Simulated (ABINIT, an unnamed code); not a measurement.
## Al3BC (P6_3/mmc): G0W0 with ABINIT, start to end

Aim: the G0W0 gap of Al3BC (P6_3/mmc) on PBEsol, step by step.

Program: ABINIT 10.8.3. Level of theory: PBEsol and many-body steps on it, plane waves. Results are calculated unless marked as measured.

Most raw output is cut from this account.

### 1. Set-up

It takes space group P6_3/mmc (No. 194, hexagonal). The conventional cell has a = 3.481 Å, b = 3.481 Å, c = 11.468 Å, α = 90.00°, β = 90.00°, γ = 120.00°. Nearest to Al lie 1 C at 2.00 Å and 3 B at 2.19 Å. Al has 3 C at 2.01 Å nearest. Nearest to B lie 6 Al at 2.19 Å. Nearest to C lie 5 Al at 2.00 to 2.01 Å. Farther neighbours are not listed.

The cell and positions are those that the Materials Project relaxed with its own functionals (PBE, PBE+U or r2SCAN), kept fixed.

### 2. Ground state

This step: ABINIT 10.8.3; DFT, PBEsol, plane waves, norm-conserving pseudopotentials.

The ground-state density comes first.

The input, run.abi:

```
acell 3*1.0 Angstrom
rprim 
  3.481176662135 0.000000000017 0.000000000000
  -1.740588331082 3.014787424462 0.000000000000
  0.000000000000 0.000000000000 11.468372060000
ntypat 3
znucl 13 5 6
natom 10
typat 1 1 1 1 1 1 2 2 3 3
xred 
  0.666666666667 0.333333333333 0.924244960000
  0.333333333333 0.666666666667 0.075755040000
  0.333333333333 0.666666666667 0.424244960000
  0.666666666667 0.333333333333 0.575755040000
  0.000000000000 0.000000000000 0.750000000000
  0.000000000000 0.000000000000 0.250000000000
  0.000000000000 0.000000000000 0.000000000000
  0.000000000000 0.000000000000 0.500000000000
  0.333333333333 0.666666666667 0.250000000000
  0.666666666667 0.333333333333 0.750000000000
pp_dirpath "pseudos"
pseudos "Al.upf, B.upf, C.upf"
ecut 37
ngkpt 6 6 2
nshiftk 1
shiftk 0 0 0
kptopt 1
chksymbreak 0
nband 25
occopt 1
tolvrs 1e-10
nstep 60
prtwf 0
optforces 0
optstress 0
indata_prefix "in"
outdata_prefix "out"
tmpdata_prefix "tmp"
```

Launch:

```
> OMP_NUM_THREADS=1 mpirun -n 4 abinit run.abi > log
```

Run time: 40 s. Hardware: 4 MPI ranks of Arm Neoverse V1, shared host; peak memory 0.47 GiB; 2.6 min of CPU time.

Numbers from this step:

* total energy: -866.3071 eV
* gap: 0.3706 eV
* k of the valence top: 0, 0, 0
* k of the conduction bottom: 0.5, 0, 0
* least direct gap: 1.610 eV

The gap is indirect, with the least direct gap 1.24 eV higher.

### 3. Bands along the symmetry lines

Levels along a band path, at the cheap level, show where the edges lie and whether the meshes to come will hold them.

run.abi, as its differences from that of step 2:

```diff
@@ -23,14 +23,53 @@
 ecut 37
-ngkpt 6 6 2
-nshiftk 1
-shiftk 0 0 0
-kptopt 1
-chksymbreak 0
-nband 25
-occopt 1
-tolvrs 1e-10
-nstep 60
+iscf -2
+irdden 1
+kptopt 0
+nkpt 39
+kpt 
+  0.00000000 0.00000000 0.00000000
+  0.12500000 0.00000000 0.00000000
+  0.25000000 0.00000000 0.00000000
+  0.37500000 0.00000000 0.00000000
+  0.50000000 0.00000000 0.00000000
+  0.45833333 0.08333333 0.00000000
+  0.41666666 0.16666666 0.00000000
+  0.37500000 0.25000000 0.00000000
+  0.33333333 0.33333333 0.00000000
+  0.25000000 0.25000000 0.00000000
+  0.16666666 0.16666666 0.00000000
+  0.08333333 0.08333333 0.00000000
+  0.00000000 0.00000000 0.00000000
+  0.00000000 0.00000000 0.12500000
+  0.00000000 0.00000000 0.25000000
+  0.00000000 0.00000000 0.37500000
+  0.00000000 0.00000000 0.50000000
+  0.12500000 0.00000000 0.50000000
+  0.25000000 0.00000000 0.50000000
+  0.37500000 0.00000000 0.50000000
+  0.50000000 0.00000000 0.50000000
+  0.45833333 0.08333333 0.50000000
+  0.41666666 0.16666666 0.50000000
+  0.37500000 0.25000000 0.50000000
+  0.33333333 0.33333333 0.50000000
+  0.25000000 0.25000000 0.50000000
+  0.16666666 0.16666666 0.50000000
+  0.08333333 0.08333333 0.50000000
+  0.00000000 0.00000000 0.50000000
+  0.50000000 0.00000000 0.50000000
+  0.50000000 0.00000000 0.37500000
+  0.50000000 0.00000000 0.25000000
+  0.50000000 0.00000000 0.12500000
+  0.50000000 -0.00000000 0.00000000
+  0.33333333 0.33333333 0.50000000
+  0.33333333 0.33333333 0.37500000
+  0.33333333 0.33333333 0.25000000
+  0.33333333 0.33333333 0.12500000
+  0.33333333 0.33333333 0.00000000
+istwfk *1
+nband 23
+nbdbuf 2
+tolwfr 1e-08
+nstep 40
 prtwf 0
-optforces 0
-optstress 0
+prtvol 0
 indata_prefix "in"
```

Elapsed: 51 s, on 4 MPI ranks; peak memory 0.45 GiB.

This step gave:

```
gap                        : 0.3706 eV
k of the valence top       : 0, 0, 0
k of the conduction bottom : 0.5, 0, 0
least direct gap           : 1.610 eV
```

The gap is 0.371 eV, as in the run before at this level.

The electronic bands at the labelled points (eV, zero at the top of the highest filled band):

```
    point  band 13  band 14  band 15  band 16  band 17  band 18  band 19  band 20
        Γ    -0.13    -0.13     0.00     0.00     1.61     3.47     3.89     3.89
  halfway    -2.34    -1.41    -1.19    -0.89     1.69     2.49     2.51     3.20
        M    -2.39    -2.17    -1.49    -1.32     0.37     0.72     1.50     2.15
  halfway    -3.67    -2.90    -2.60    -0.90     1.08     1.63     2.52     2.93
        K    -3.98    -3.98    -3.21    -0.56     1.76     1.76     2.11     2.86
  halfway    -2.54    -2.27    -1.96    -1.18     2.27     2.97     3.30     3.48
        Γ    -0.13    -0.13     0.00     0.00     1.61     3.47     3.89     3.89
  halfway    -0.11    -0.11    -0.02    -0.02     1.95     3.12     3.94     3.94
        A    -0.07    -0.07    -0.07    -0.07     2.55     2.55     4.05     4.05
  halfway    -1.60    -1.60    -1.14    -1.14     2.05     2.05     2.74     2.74
        L    -2.41    -2.41    -1.81    -1.81     0.86     0.86     2.17     2.17
  halfway    -3.24    -3.24    -2.05    -2.05     1.66     1.66     2.83     2.83
        H    -3.53    -3.53    -1.94    -1.94     1.10     1.10     3.70     3.70
  halfway    -2.46    -2.46    -1.40    -1.40     2.73     2.73     3.24     3.24
        A    -0.07    -0.07    -0.07    -0.07     2.55     2.55     4.05     4.05
jump to L    -2.41    -2.41    -1.81    -1.81     0.86     0.86     2.17     2.17
  halfway    -2.52    -2.05    -1.76    -1.58     0.53     1.09     1.42     2.34
        M    -2.39    -2.17    -1.49    -1.32     0.37     0.72     1.50     2.15
jump to H    -3.53    -3.53    -1.94    -1.94     1.10     1.10     3.70     3.70
  halfway    -3.72    -3.72    -2.79    -1.04     1.37     1.37     2.64     3.42
        K    -3.98    -3.98    -3.21    -0.56     1.76     1.76     2.11     2.86
```

### 4. Empty states on the mesh, 3×3×1 mesh, 231 bands

The sums over transitions need many empty states on a uniform mesh; this step solves for them.

The input, run.abi:

```
acell 3*1.0 Angstrom
rprim 
  3.481176662135 0.000000000017 0.000000000000
  -1.740588331082 3.014787424462 0.000000000000
  0.000000000000 0.000000000000 11.468372060000
ntypat 3
znucl 13 5 6
natom 10
typat 1 1 1 1 1 1 2 2 3 3
xred 
  0.666666666667 0.333333333333 0.924244960000
  0.333333333333 0.666666666667 0.075755040000
  0.333333333333 0.666666666667 0.424244960000
  0.666666666667 0.333333333333 0.575755040000
  0.000000000000 0.000000000000 0.750000000000
  0.000000000000 0.000000000000 0.250000000000
  0.000000000000 0.000000000000 0.000000000000
  0.000000000000 0.000000000000 0.500000000000
  0.333333333333 0.666666666667 0.250000000000
  0.666666666667 0.333333333333 0.750000000000
pp_dirpath "pseudos"
pseudos "Al.upf, B.upf, C.upf"
ecut 37
ngkpt 3 3 1
nshiftk 1
shiftk 0 0 0
kptopt 1
chksymbreak 0
iscf -2
irdden 1
istwfk *1
nband 231
nbdbuf 20
tolwfr 1e-09
nstep 60
prtvol 0
indata_prefix "in"
outdata_prefix "out"
tmpdata_prefix "tmp"
```

Run time: 2 min. Hardware: 4 MPI ranks; peak memory 0.5 GiB.

Numbers from this step:

* gap: 1.055 eV
* k of the valence top: 0, 0, 0
* k of the conduction bottom: 0.3333, 0, 0
* least direct gap: 1.610 eV
* k points computed: 3
* lowest point of the top converged band, above the valence top: 64.3884 eV

On this mesh the gap is 1.055 eV. The earlier step found 0.371 eV, so this mesh misses an edge.

### 5. Screening, 3×3×1 mesh, 211 bands, screening to 176.9 eV

The RPA dielectric matrix is built and inverted for each q.

This step: RPA screening on PBEsol, plane waves, norm-conserving pseudopotentials.

run.abi, as its differences from that of step 4:

```diff
@@ -28,10 +28,11 @@
 chksymbreak 0
-iscf -2
-irdden 1
 istwfk *1
-nband 231
-nbdbuf 20
-tolwfr 1e-09
-nstep 60
-prtvol 0
+occopt 1
+irdwfk 1
+optdriver 3
+nband 211
+ecuteps 6.5
+inclvkb 2
+awtr 1
+symchi 1
 indata_prefix "in"
```

It took 50 s on 4 MPI ranks; peak memory 1.4 GiB; 3.4 min of CPU time.

Numbers from this step:

```
ε∞ with local fields, on this mesh, along the program's q direction : 17.91
the same without local fields                                       : 19.81
plasma frequency                                                    : 19.15 eV
plane waves in the screening matrix                                 : 637
```

Local fields lower ε∞ by 10 %. On a Γ-centred mesh this coarse the value itself is usually too large, while a short band sum pulls it down.

### 6. Self-energy, 3×3×1 mesh, 211 bands, screening to 176.9 eV

The self-energy is evaluated for the states that the input lists, and the levels follow from it, in one-shot runs by the linearised quasiparticle equation.

This step: G0W0 on PBEsol, plane waves, norm-conserving pseudopotentials.

run.abi, as its differences from that of step 5:

```diff
@@ -31,8 +31,17 @@
 irdwfk 1
-optdriver 3
+optdriver 4
 nband 211
+gwcalctyp 0
+ecutsigx 37
+symsigma 1
+nkptgw 2
+kptgw 
+  0.0000000000 0.0000000000 0.0000000000
+  0.3333333333 0.0000000000 0.0000000000
+bdgw 
+  15 18
+  15 18
 ecuteps 6.5
-inclvkb 2
-awtr 1
-symchi 1
+irdscr 1
+ppmodel 1
 indata_prefix "in"
```

It took 42 s on 4 MPI ranks; peak memory 1.4 GiB.

This step gave:

```yaml
g0w0_gap_on_the_points_computed: 1.491 eV
starting_gap_on_the_mesh: 1.055 eV
k_of_the_valence_top: 0, 0, 0
k_of_the_conduction_bottom: 0.3333, 0, 0
z_at_the_valence_top: 0.771
z_at_the_conduction_bottom: 0.793
least_direct_g0w0_gap_on_the_computed_points: 2.108 eV
```

The gap on the mesh goes from 1.05 eV to 1.49 eV, a correction of +0.44 eV. The start differs from the 0.37 eV found before because the two sample other k points.

Limits: finite bands, cutoff and mesh; coarse k mesh. v1 is the top filled band, c1 the lowest empty one. The levels before and after the correction (eV, zero at the valence-band top of each column):

```
           conduction bottom  valence top
Kohn-Sham               1.05         0.00
     G0W0               1.49         0.00
```

```
                    level  energy (eV)
Kohn-Sham         Γ v2-v1        0.000
Kohn-Sham            Γ c1        1.610
Kohn-Sham            Γ c2        3.472
Kohn-Sham  (0.333 0 0) v2       -1.736
Kohn-Sham  (0.333 0 0) v1       -1.211
Kohn-Sham  (0.333 0 0) c1        1.055
Kohn-Sham  (0.333 0 0) c2        1.524
     G0W0         Γ v2-v1        0.000
     G0W0            Γ c1        2.108
     G0W0            Γ c2        4.023
     G0W0  (0.333 0 0) v2       -1.719
     G0W0  (0.333 0 0) v1       -1.274
     G0W0  (0.333 0 0) c1        1.491
     G0W0  (0.333 0 0) c2        1.946
```

### 7. Where the time went

Times are wall times on 4 MPI ranks of Arm Neoverse V1, shared host, good to a factor of about two.

```
                          step   time  share  memory (GiB)
                  ground state   40 s   13 %          0.47
bands along the symmetry lines   51 s   17 %          0.45
      empty states on the mesh  2 min   40 %           0.5
                     screening   50 s   16 %           1.4
                   self-energy   42 s   14 %           1.4
```

### 8. Summary of results

```
PBEsol gap                           : 0.37 eV, indirect
G0W0 gap on the mesh                 : 1.49 eV
G0W0 gap over the zone (rigid shift) : 0.81 eV
GW settings                          : 3×3×1 mesh, 211 bands, screening to 176.9 eV, Godby-Needs plasmon pole
known limits                         : not at the basis limit; coarse k mesh
```

What this shows: G0W0 moves the gap on the mesh from 1.05 eV to 1.49 eV (+0.44 eV), with Z of 0.77 and 0.79 at the edges. The mesh misses the band edges by 0.68 eV in all; a rigid shift gives 0.81 eV for the zone. Local fields lower the RPA ε∞ on this mesh from 19.81 to 17.91; a Γ-centred mesh this coarse tends to raise both, most where the direct gap is narrow, while a short band sum lowers them. Only 2 of the mesh's irreducible points were corrected, so a valley elsewhere could overtake. The dearest step here is «empty states on the mesh». Bands and cutoff are finite, so the gap is not at the basis limit. The miss can reach some tenths of an eV and take either sign; the mesh is an error of its own. In the G0W0 run levels were corrected at 2 k points alone, so a gap called «on the mesh» is the least over those, and an edge elsewhere would be missed. A denser mesh or path gives a starting gap of 0.37 eV: the GW mesh misses a band edge, so its gaps are not the fundamental one. The 3×3×1 mesh is coarse for this cell, which bears on the long-range parts of exchange and screening.

[Paths, hosts, dates, memory and timing lines, banners, echoed tables and standing remarks are left out of the program output.]

[Logs are printed without paths, hosts, clocks, repeated set-up lines and the standing remarks that a program may print on its own settings, such as how far it seeks lower states.]

[Runs of the session that timed out or met a known fault of the program may be left out.]

[Hosts, paths, dates, database ids (printed as entryN), source tags and the programs' standing remarks are cut or masked in the printed files.]

[G0W0 gaps are taken among the corrected bands and points alone; a level outside them can change the order at an edge.]

[Where the unnamed code stands beside ABINIT at settings called matched, ABINIT's density can come from a denser mesh and the files from another edition; pairs whose starting gaps differed by over 0.03 eV were left out, so agreement reads better than it is.]
